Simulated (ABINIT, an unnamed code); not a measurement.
# Do two plane-wave codes agree on SrTiO3 (Tausonite)?, part 2 of 2

Wanted: a cross-check of GW on SrTiO3 (Tausonite) between programs and kinds of potentials.

ABINIT 10.8.3 and the unnamed code; PBE and many-body steps on it, plane waves. Known limits of the many-body steps: not at the basis limit; no spin-orbit coupling; coarse k mesh.

So far. Step 4 (ABINIT, norm-conserving, Godby-Needs plasmon pole): The gap on the mesh goes from 1.91 eV to 3.48 eV, a correction of +1.57 eV. Step 5 (unnamed code, norm-conserving, Godby-Needs plasmon pole): Against G0W0 in ABINIT (4×4×4 mesh, 238 bands, screening to 212.2 eV, Godby-Needs plasmon pole), the gap moves by −0.018 eV.

## Step 6: unnamed code, PAW, contour deformation

This step: G0W0 on PBE, plane waves, PAW.

Contents of input.yaml:

```yaml
crystal:
  lattice:
    - [3.90528, 0.0, 0.0]
    - [0.0, 3.90528, 0.0]
    - [0.0, 0.0, 3.90528]
  atoms:
    - { symbol: Sr, position: [0.5, 0.5, 0.5] }
    - { symbol: Ti, position: [0.0, 0.0, 0.0] }
    - { symbol: O, position: [0.5, 0.0, 0.0] }
    - { symbol: O, position: [0.0, 0.5, 0.0] }
    - { symbol: O, position: [0.0, 0.0, 0.5] }
kpoints:
  mp_grid: { grid: [4, 4, 4] }
hamiltonian:
  xc: pbe
scf:
  occupations: { method: fixed }
gw:
  n_empty_bands: 218
  ecut_chi: 212.25
  qp_bands: [v2, c2]
  qp_kpoints: [[0.5, 0.5, 0.5], [0.0, 0.0, 0.0]]
  screening: { model: contour_deformation }
```

The run is started by

```sh
> dft run input.yaml --threads 8 --pin off --max-ram 14745MiB --backend cpu --events-out ev --progress --plain --runs-dir out
```

Numbers of over 12 decimals in the logs are rounded to 6 here.

Log:

```text
[...]
Crystal: 5 atoms, lattice volume = 59.560 Å³
Basis set: ecut = 420 eV, 1189 PW (Γ)
Bands: 25, of which v1, the nominal top of the filled ones, is band 20 counted from 1 (19 counted from 0)
Symmetry: 48 space group operations
[...]
k-points: 10 of 64
[...]
SCF iter   1: F=—  HF=-7754.447954 eV  |F-HF|=—  |Δ(HF+E_count)|=         —  Δρ=1.49e-3  dr2=4.62e-4  ethr=1.77e-3  ⟨swp⟩=4.5  Hψ=1067  notcnv=0  defer=22
[...]
SCF iter   6: F=-7754.450213 eV  HF=-7754.450213 eV  |F-HF|=3.31e-9  |Δ(HF+E_count)|=   1.23e-7  Δρ=3.51e-6  dr2=6.81e-9  ethr=2.50e-10  ⟨swp⟩=9.3  Hψ=963  notcnv=0
SCF 1 converged in 6 iterations: F = -7754.450213 eV  dr2 = 6.81e-9
[...]
NSCF: frozen V_eff on 10 k-points
G₀W₀ screening: q 1/10
[... further progress lines ...]
SCF converged after 6 iterations
Free energy (F): -7754.450213 eV
[...]
Internal energy: -7754.450213 eV  (E = F + TS)
E sigma→0 (E₀):  -7754.450213 eV
Fermi energy:    9.995877 eV
[...]
--- Band table (eV; the first three rows and the last of 10) ---
  k-point 0: bands = [... 16 lower, 8.8230, 9.6503, 9.6503, 9.6503, 11.8636, 11.8636, 11.8636, 14.3193, ... 1 higher]
  k-point 1: bands = [... 16 lower, 8.3325, 8.3900, 9.4083, 9.4083, 11.9439, 12.9207, 12.9207, 14.3284, ... 1 higher]
  k-point 2: bands = [... 16 lower, 7.6456, 8.0229, 9.2741, 9.2741, 12.0282, 13.7842, 13.7842, 14.3338, ... 1 higher]
  k-point 9: bands = [... 16 lower, 6.2707, 9.9959, 9.9959, 9.9959, 14.4648, 14.4648, 14.4648, 16.9698, ... 1 higher]
--- G₀W₀: contour deformation, 7 samples at zero and on the imaginary axis and 2 off it, 64 q-points, 218 empty bands' worth ---
[...]
0    19      9.6503   -26.3864     4.4721   -21.5086  0.7226     9.2412     9.2446  root
     0    20      9.6503   -26.3864     4.4721   -21.5086  0.7226     9.2412     9.2446  root
     0    21     11.8636   -12.6229    -6.5090   -20.3002  0.7354    13.0620    13.0318  root
     0    22     11.8636   -12.6229    -6.5090   -20.3002  0.7354    13.0620    13.0318  root
     9    19      9.9959   -26.0786     4.6713   -21.0126  0.7136     9.5979     9.6012  root
     9    20      9.9959   -26.0786     4.6713   -21.0126  0.7136     9.5979     9.6012  root
     9    21     14.4648   -14.5075    -8.0733   -23.8017  0.6645    15.7490    15.6857  root
     9    22     14.4648   -14.5075    -8.0733   -23.8017  0.6645    15.7490    15.6857  root
```

Run time: 41 s. Hardware: 8 threads of Arm Neoverse N1, shared host; peak memory 0.99 GiB; 4.5 min of CPU time.

Numbers from this step:

```
G0W0 gap on the points computed : 3.431 eV
starting gap on the mesh        : 1.868 eV
Z at the valence top            : 0.7136
Z at the conduction bottom      : 0.7354
k of the valence top            : -0.5, -0.5, -0.5
k of the conduction bottom      : 0, 0, 0
gap by the linearised equation  : 3.464 eV
```

Against G0W0 in ABINIT (4×4×4 mesh, 238 bands, screening to 212.2 eV, Godby-Needs plasmon pole), the gap moves by −0.047 eV.

## Step 7: unnamed code, norm-conserving, contour deformation

This step: G0W0 on PBE, plane waves, norm-conserving pseudopotentials.

Edit input.yaml of step 6 so:

```diff
@@ -15,2 +15,3 @@
   xc: pbe
+  pseudopotentials: { kind: nc, accuracy: standard }
 scf:
@@ -23 +24,4 @@
   screening: { model: contour_deformation }
+  pair_densities: pseudo
+basis:
+  ecutwfc: 1034.03
```

Log:

```text
[...]
Crystal: 5 atoms, lattice volume = 59.560 Å³
Basis set: ecut = 1034.03 eV, 4457 PW (Γ)
Bands: 25, of which v1, the nominal top of the filled ones, is band 20 counted from 1 (19 counted from 0)
Symmetry: 48 space group operations
[...]
k-points: 10 of 64
[...]
0    21     11.9414   -11.4710    -6.2193   -18.8957  0.7373    13.1790    13.1468  root
     0    22     11.9414   -11.4710    -6.2193   -18.8957  0.7373    13.1790    13.1468  root
     9    19     10.0513   -25.2465     4.6774   -20.1916  0.7143     9.6709     9.6739  root
     9    20     10.0513   -25.2465     4.6774   -20.1916  0.7143     9.6709     9.6739  root
     9    21     14.5502   -12.9748    -7.7397   -21.9883  0.6664    15.8933    15.8241  root
     9    22     14.5502   -12.9748    -7.7397   -21.9883  0.6664    15.8933    15.8241  root
[key lines of the parts left out:]
SCF converged after 8 iterations
Free energy (F): -3905.928486 eV
Fermi energy:    10.051294 eV
```

The job ended after 50 s (8 threads; peak memory 1.6 GiB).

Numbers from this step:

```
G0W0 gap on the points computed : 3.473 eV
starting gap on the mesh        : 1.890 eV
k of the valence top            : -0.5, -0.5, -0.5
k of the conduction bottom      : 0, 0, 0
gap by the linearised equation  : 3.508 eV
```

Against G0W0 in the unnamed code (4×4×4 mesh, 238 bands, screening to 212.25 eV, contour deformation), the gap moves by +0.042 eV.

## Step 8: The runs together

Times are wall times on the hardware named with each run, good to a factor of about two. A run's time includes the screening step that it read.

| run | mesh | bands | screening cutoff (eV) | DFT gap (eV) | gap on the mesh (eV) | direct (eV) | ε∞ used | time |
| --- | --- | --- | --- | --- | --- | --- | --- | --- |
| ABINIT, norm-conserving, Godby-Needs plasmon pole | 4×4×4 | 238 | 212.2 | 1.908 | 3.478 | 3.854 | 6.39 | - |
| unnamed code, norm-conserving, Godby-Needs plasmon pole | 4×4×4 | 238 | 212.25 | 1.890 | 3.460 | - | 6.43 | 32 s |
| unnamed code, PAW, contour deformation | 4×4×4 | 238 | 212.25 | 1.868 | 3.431 | - | 6.52 | 41 s |
| unnamed code, norm-conserving, contour deformation | 4×4×4 | 238 | 212.25 | 1.890 | 3.473 | - | 6.43 | 50 s |

## Step 9: What came out

| Quantity | Value |
| --- | --- |
| ABINIT, norm-conserving, Godby-Needs plasmon pole | 3.478 eV |
| unnamed code, norm-conserving, Godby-Needs plasmon pole | 3.460 eV |
| unnamed code, PAW, contour deformation | 3.431 eV |
| unnamed code, norm-conserving, contour deformation | 3.473 eV |
| known limits | not at the basis limit; no spin-orbit coupling; coarse k mesh |

unnamed code, norm-conserving, Godby-Needs plasmon pole lies −0.018 eV from ABINIT, norm-conserving, Godby-Needs plasmon pole; the starts differ by −0.018 eV and the shifts by −0.001 eV. The unnamed code solves the quasiparticle equation for its root while ABINIT linearises it; linearised, the unnamed code gives 3.472 eV, −0.006 eV from ABINIT. The unnamed code, PAW, contour deformation lies −0.047 eV from ABINIT, norm-conserving, Godby-Needs plasmon pole; the starts differ by −0.040 eV and the shifts by −0.007 eV. The unnamed code solves the quasiparticle equation for its root while ABINIT linearises it; linearised, the unnamed code gives 3.464 eV, −0.014 eV from ABINIT. The unnamed code, norm-conserving, contour deformation lies −0.005 eV from ABINIT, norm-conserving, Godby-Needs plasmon pole; the starts differ by −0.018 eV and the shifts by +0.012 eV. The unnamed code solves the quasiparticle equation for its root while ABINIT linearises it; linearised, the unnamed code gives 3.508 eV, +0.030 eV from ABINIT. Rows with PAW differ in potentials and in the treatment of core-valence exchange; only pairs with norm-conserving files and the same frequency model test the programs themselves. The unnamed code builds its density on the GW mesh itself and its time holds the whole chain; ABINIT read a density from a denser mesh. Bands and cutoff are finite, so the gap is not at the basis limit. The miss can reach some tenths of an eV and take either sign; the mesh is an error of its own. In the G0W0 runs levels were corrected at 2 k points alone, so a gap called «on the mesh» is the least over those, and an edge elsewhere would be missed. The 4×4×4 mesh is coarse for this cell (its supercell is 16 Å along the shortest edge). The RPA ε∞ on it, from the PBE start, is 6.43; such meshes misread the long-range screening, most where the gap is narrow. This is the ideal cubic cell; many perovskites, halides above all, are cubic only on average, and local tilts or off-centring can widen the gap. The many-body steps are scalar-relativistic: spin-orbit coupling is not in them.

[Paths, hosts, dates, memory and timing lines, banners, echoed tables and standing remarks are left out of the program output.]

[Logs are printed without paths, hosts, clocks, repeated set-up lines and the standing remarks that a program may print on its own settings, such as how far it seeks lower states.]

[Runs of the session that timed out or met a known fault of the program may be left out.]

[Hosts, paths, dates, database ids (printed as entryN), source tags and the programs' standing remarks are cut or masked in the printed files.]

[G0W0 gaps are taken among the corrected bands and points alone; a level outside them can change the order at an edge.]

[Where the unnamed code stands beside ABINIT at settings called matched, ABINIT's density can come from a denser mesh and the files from another edition; pairs whose starting gaps differed by over 0.03 eV were left out, so agreement reads better than it is.]
